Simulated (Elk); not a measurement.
# As: what the settings do to the optical spectrum, part 2 of 2

Aim: to see which settings the spectrum of As depends on, and what each costs. The cell comes from an older database entry, whose edges can differ from later determinations, mostly by under a per cent.

Elk 11.2.3 (patched build); DFT, LDA, all-electron APW+lo, Dirac cores, scalar-relativistic bands, independent-particle optical response without local fields.

So far. Step 5 (Functional PBE): The Drude plasma energy along the first axis goes from 2.71 to 2.56 eV, at about the same cost with the bands' step included (this step alone took 2.8 s, against 2.7 s). Step 7 (Functional TB-mBJ): The Drude plasma energy along the first axis goes from 2.71 to 2.16 eV, at 4.5 times the base run's time with the bands' step included (this step alone took 2.8 s, against 2.7 s).

The database entry behind the starting cell differs from later determinations by our own check (old inner coordinate), so it need not match the best structure at ambient conditions.

## 8. Ground state with TB-mBJ and spin-orbit coupling

This step: DFT, mBJ, all-electron APW+lo, Dirac cores, scalar-relativistic bands with second-variational spin-orbit coupling, ground state (Elk 11.2.3 (patched build)).

elk.in reads:

```
tasks
  1
  120

xctype
  100 208 12

metagga
  .true.

nempty
  12

lorbcnd
  .true.

rgkmax
  7.0

spinorb
  .true.

cmagz
  .true.

swidth
  0.0018375

maxscl
  100

epsengy
  1e-05

sppath
  './'

avec
  3.554191034552 2.052013150519 6.640614754571
  -3.554191034552 2.052013150519 6.640614754571
  0.000000000000 -4.104026301132 6.640614754542

atoms
  1
  'As.in'
  2
  0.226000000000 0.226000000000 0.226000000000   0.000 0.000 0.000
  0.774000000000 0.774000000000 0.774000000000   0.000 0.000 0.000

ngridk
  10 10 10
```

Started as:

```bash
$ OMP_NUM_THREADS=4 elk
```

Numbers of over 12 decimals in the logs are rounded to 6 here.

The program printed:

```text
43E-20
   atom 2                    :   0.3787806943E-20
 total in muffin-tins        :   0.7575613886E-20
 total moment                :   0.7578188554E-20

Tran-Blaha '09 constant c :    1.195685566

RMS change in Kohn-Sham potential (target) :   0.5249746813E-01 (   1000000.000    )
Absolute change in total energy (target)   :   0.3467638271E-04 (  0.1000000000E-04)

[... 1 loops left out ...]

┌─────────────────┐
│ Loop number : 4 │
└─────────────────┘

Energies :
 Fermi                       :     0.266563
[...]
total charge                :    66.00000000
 error                       :   0.8492579242E-03

Moments :
 interstitial                :  -0.9654235204E-27
 muffin-tins
  species : 1 (As)
   atom 1                    :  -0.1527863958E-20
   atom 2                    :  -0.1527863958E-20
 total in muffin-tins        :  -0.3055727917E-20
 total moment                :  -0.3055728882E-20

Tran-Blaha '09 constant c :    1.195685514

┌──────────────────────────────┐
│ Self-consistent loop stopped │
└──────────────────────────────┘

Warning : core states of species 1 leak from the muffin-tin :   0.1811142070E-03

Wrote STATE.OUT
[key lines of the parts left out:]
total energy                :     -4354.2559949397
```

Wall time 2 min (4 threads of Arm Neoverse V1, shared host); peak memory 0.46 GiB; 7.7 min of CPU time.

Read-outs, printed or worked out from the files:

```
Fermi energy           : 7.254 eV
DOS at the Fermi level : 0.1640 states/eV/cell
total moment           : -3.06e-21 μB
```

## 9. Spin-orbit coupling, TB-mBJ

Spin-orbit coupling splits p, d and f bands, most on heavy atoms, and doubles the states to solve for.

This step: DFT, mBJ, all-electron APW+lo, Dirac cores, scalar-relativistic bands with second-variational spin-orbit coupling, independent-particle optical response without local fields (Elk 11.2.3 (patched build)).

elk.in: that of step 8 with these lines changed.

```diff
@@ -1,4 +1,10 @@
 tasks
-  1
-  120
+  121
+
+optcomp
+  1 1
+  3 3
+
+intraband
+  .true.
 
@@ -26,9 +32,7 @@
 swidth
-  0.0018375
+  0.0055124
 
-maxscl
-  100
-
-epsengy
-  1e-05
+wplot
+  400 100 0
+  0.0 0.58799
```

Started as:

```bash
$ OMP_NUM_THREADS=4 elk
```

The program printed:

```text
┌─────────────────────────────────┐
│ Elk code version 11.2.3 started │
└─────────────────────────────────┘

Info(readinput): parameters set by metagga option
 lmaxi : 2
 gmaxvr :    16.00000000
 nrmtscf :    3.000000000
 msmgmt : 4
 epspot :    1000000.000
 epsengy :   0.1000000000E-05
 rminall :   0.1000000000E-04

┌────────────────────┐
│ Current task : 121 │
└────────────────────┘

Warning(chksvso): spin-orbit splittings by the second variation are low [figures from our tests cut]: local-orbitals by j (lorbdm 7 and 8, zora) mend levels alone
Info(checkmt): changed muffin-tin radius of species 1 (As) from   2.4000 to   2.3431

Info(dielectric):
 dielectric tensor written to EPSILON_ij.OUT
 optical conductivity written to SIGMA_ij.OUT
 plasma frequency written to PLASMA_ij.OUT
 for components
  i = 1, j = 1
  i = 3, j = 3

┌──────────────────┐
│ Elk code stopped │
└──────────────────┘
```

It took 11 s on 4 threads; peak memory 0.04 GiB.

This step gave:

| Quantity | Value |
| --- | --- |
| Drude plasma energy, first axis | 2.113 eV |

TB-mBJ gaps from this build of Elk lie 0.1 to 0.25 eV off published all-electron values in test cases.

The Im ε, E ∥ x has structure finer than the step of the table below, so its rows give means over 0.5 eV, whole bins alone (the curve runs from 0.32 to 16.0 eV). Peaks (eV: height): functional TB-mBJ 0.96: 25.5, 2.08: 38.3; spin-orbit coupling, TB-mBJ 0.96: 25.6, 2.08: 38.3.

The runs together, line E ∥ x. The Im ε, E ∥ x by photon energy; means over each step:

```
photon energy (eV)  functional TB-mBJ  spin-orbit coupling, TB-mBJ
               1.0               20.4                         20.5
               1.5               27.5                         27.7
               2.0               35.3                         35.3
               2.5               21.3                         21.3
               3.0               21.5                         21.4
               3.5               21.4                         21.4
               4.0               15.0                         15.1
               4.5               12.5                         12.5
               5.0               9.45                         9.42
               5.5               8.66                         8.69
               6.0               7.42                         7.36
               6.5               5.46                         5.47
               7.0               3.34                         3.36
               7.5               2.55                         2.55
               8.0               2.37                         2.39
               8.5               2.52                         2.53
               9.0               2.78                         2.76
               9.5               2.12                         2.12
              10.0               1.85                         1.86
              10.5               1.57                         1.57
              11.0               1.11                         1.11
              11.5               1.10                         1.10
              12.0              0.935                        0.936
              12.5              0.789                        0.791
              13.0              0.666                        0.667
              13.5              0.576                        0.578
              14.0              0.570                        0.570
              14.5              0.519                        0.521
              15.0              0.452                        0.453
              15.5              0.433                        0.433
```

Against “functional TB-mBJ”: The Drude plasma energy along the first axis goes from 2.16 to 2.11 eV, at 1.8 times that run's time with the bands' step included (this step alone took 11 s, against 2.8 s).

## 10. Runs side by side

Times include the step that made the bands; memory is that of the last step alone.

Times are for 4 threads of Arm Neoverse V1, shared host. The runs compared:

```csv
no.,run,"Drude plasma energy, first axis (eV)",time,memory (GiB)
1,independent particles,2.708,16 s,0.03
2,functional PBE,2.561,19 s,0.03
3,functional TB-mBJ,2.157,71 s,0.04
4,"spin-orbit coupling, TB-mBJ",2.113,2.1 min,0.04
```

## 11. What came out

```json
{"Drude plasma energy, first axis": "2.71 eV"}
```

In words: The Drude plasma energy along the first axis moves most in “functional TB-mBJ” (-20 %), “functional PBE” (-5 %) and “spin-orbit coupling, TB-mBJ, against functional TB-mBJ” (-2 %). Along x the bare Drude plasma energy is 2.7 eV; Re ε first rises through zero at 0.33 eV, far lower, because interband transitions screen the carriers. Im ε is 32 there, so the loss peak at that energy is weak. Across the runs of step 10 the Drude plasma energy, first axis runs from 2.11 eV (spin-orbit coupling, TB-mBJ) to 2.71 eV (independent particles), while the wall time spans a factor of 8.1. The carriers' damping of 0.15 eV is typed, not computed; at 0.8 eV the carriers give 6 % of Im ε along the first axis; the rest comes from the sum over bands, which at low energy also holds close bands and the noise of the mesh. In the base run the sum runs over mesh points 0.20 Å⁻¹ apart with no interpolation, so peaks are partly noise of the mesh, and the Drude plasma energy, a sum over the Fermi surface, isn't converged.

[Machine, clock and banner lines and Python warnings are left out of the logs.]

[Logs are printed without paths, hosts, clocks, repeated set-up lines and the standing remarks that a program may print on its own settings, such as how far it seeks lower states.]

[Hosts, paths, dates, database ids (printed as entryN), source tags and the programs' standing remarks are cut or masked in the printed files.]
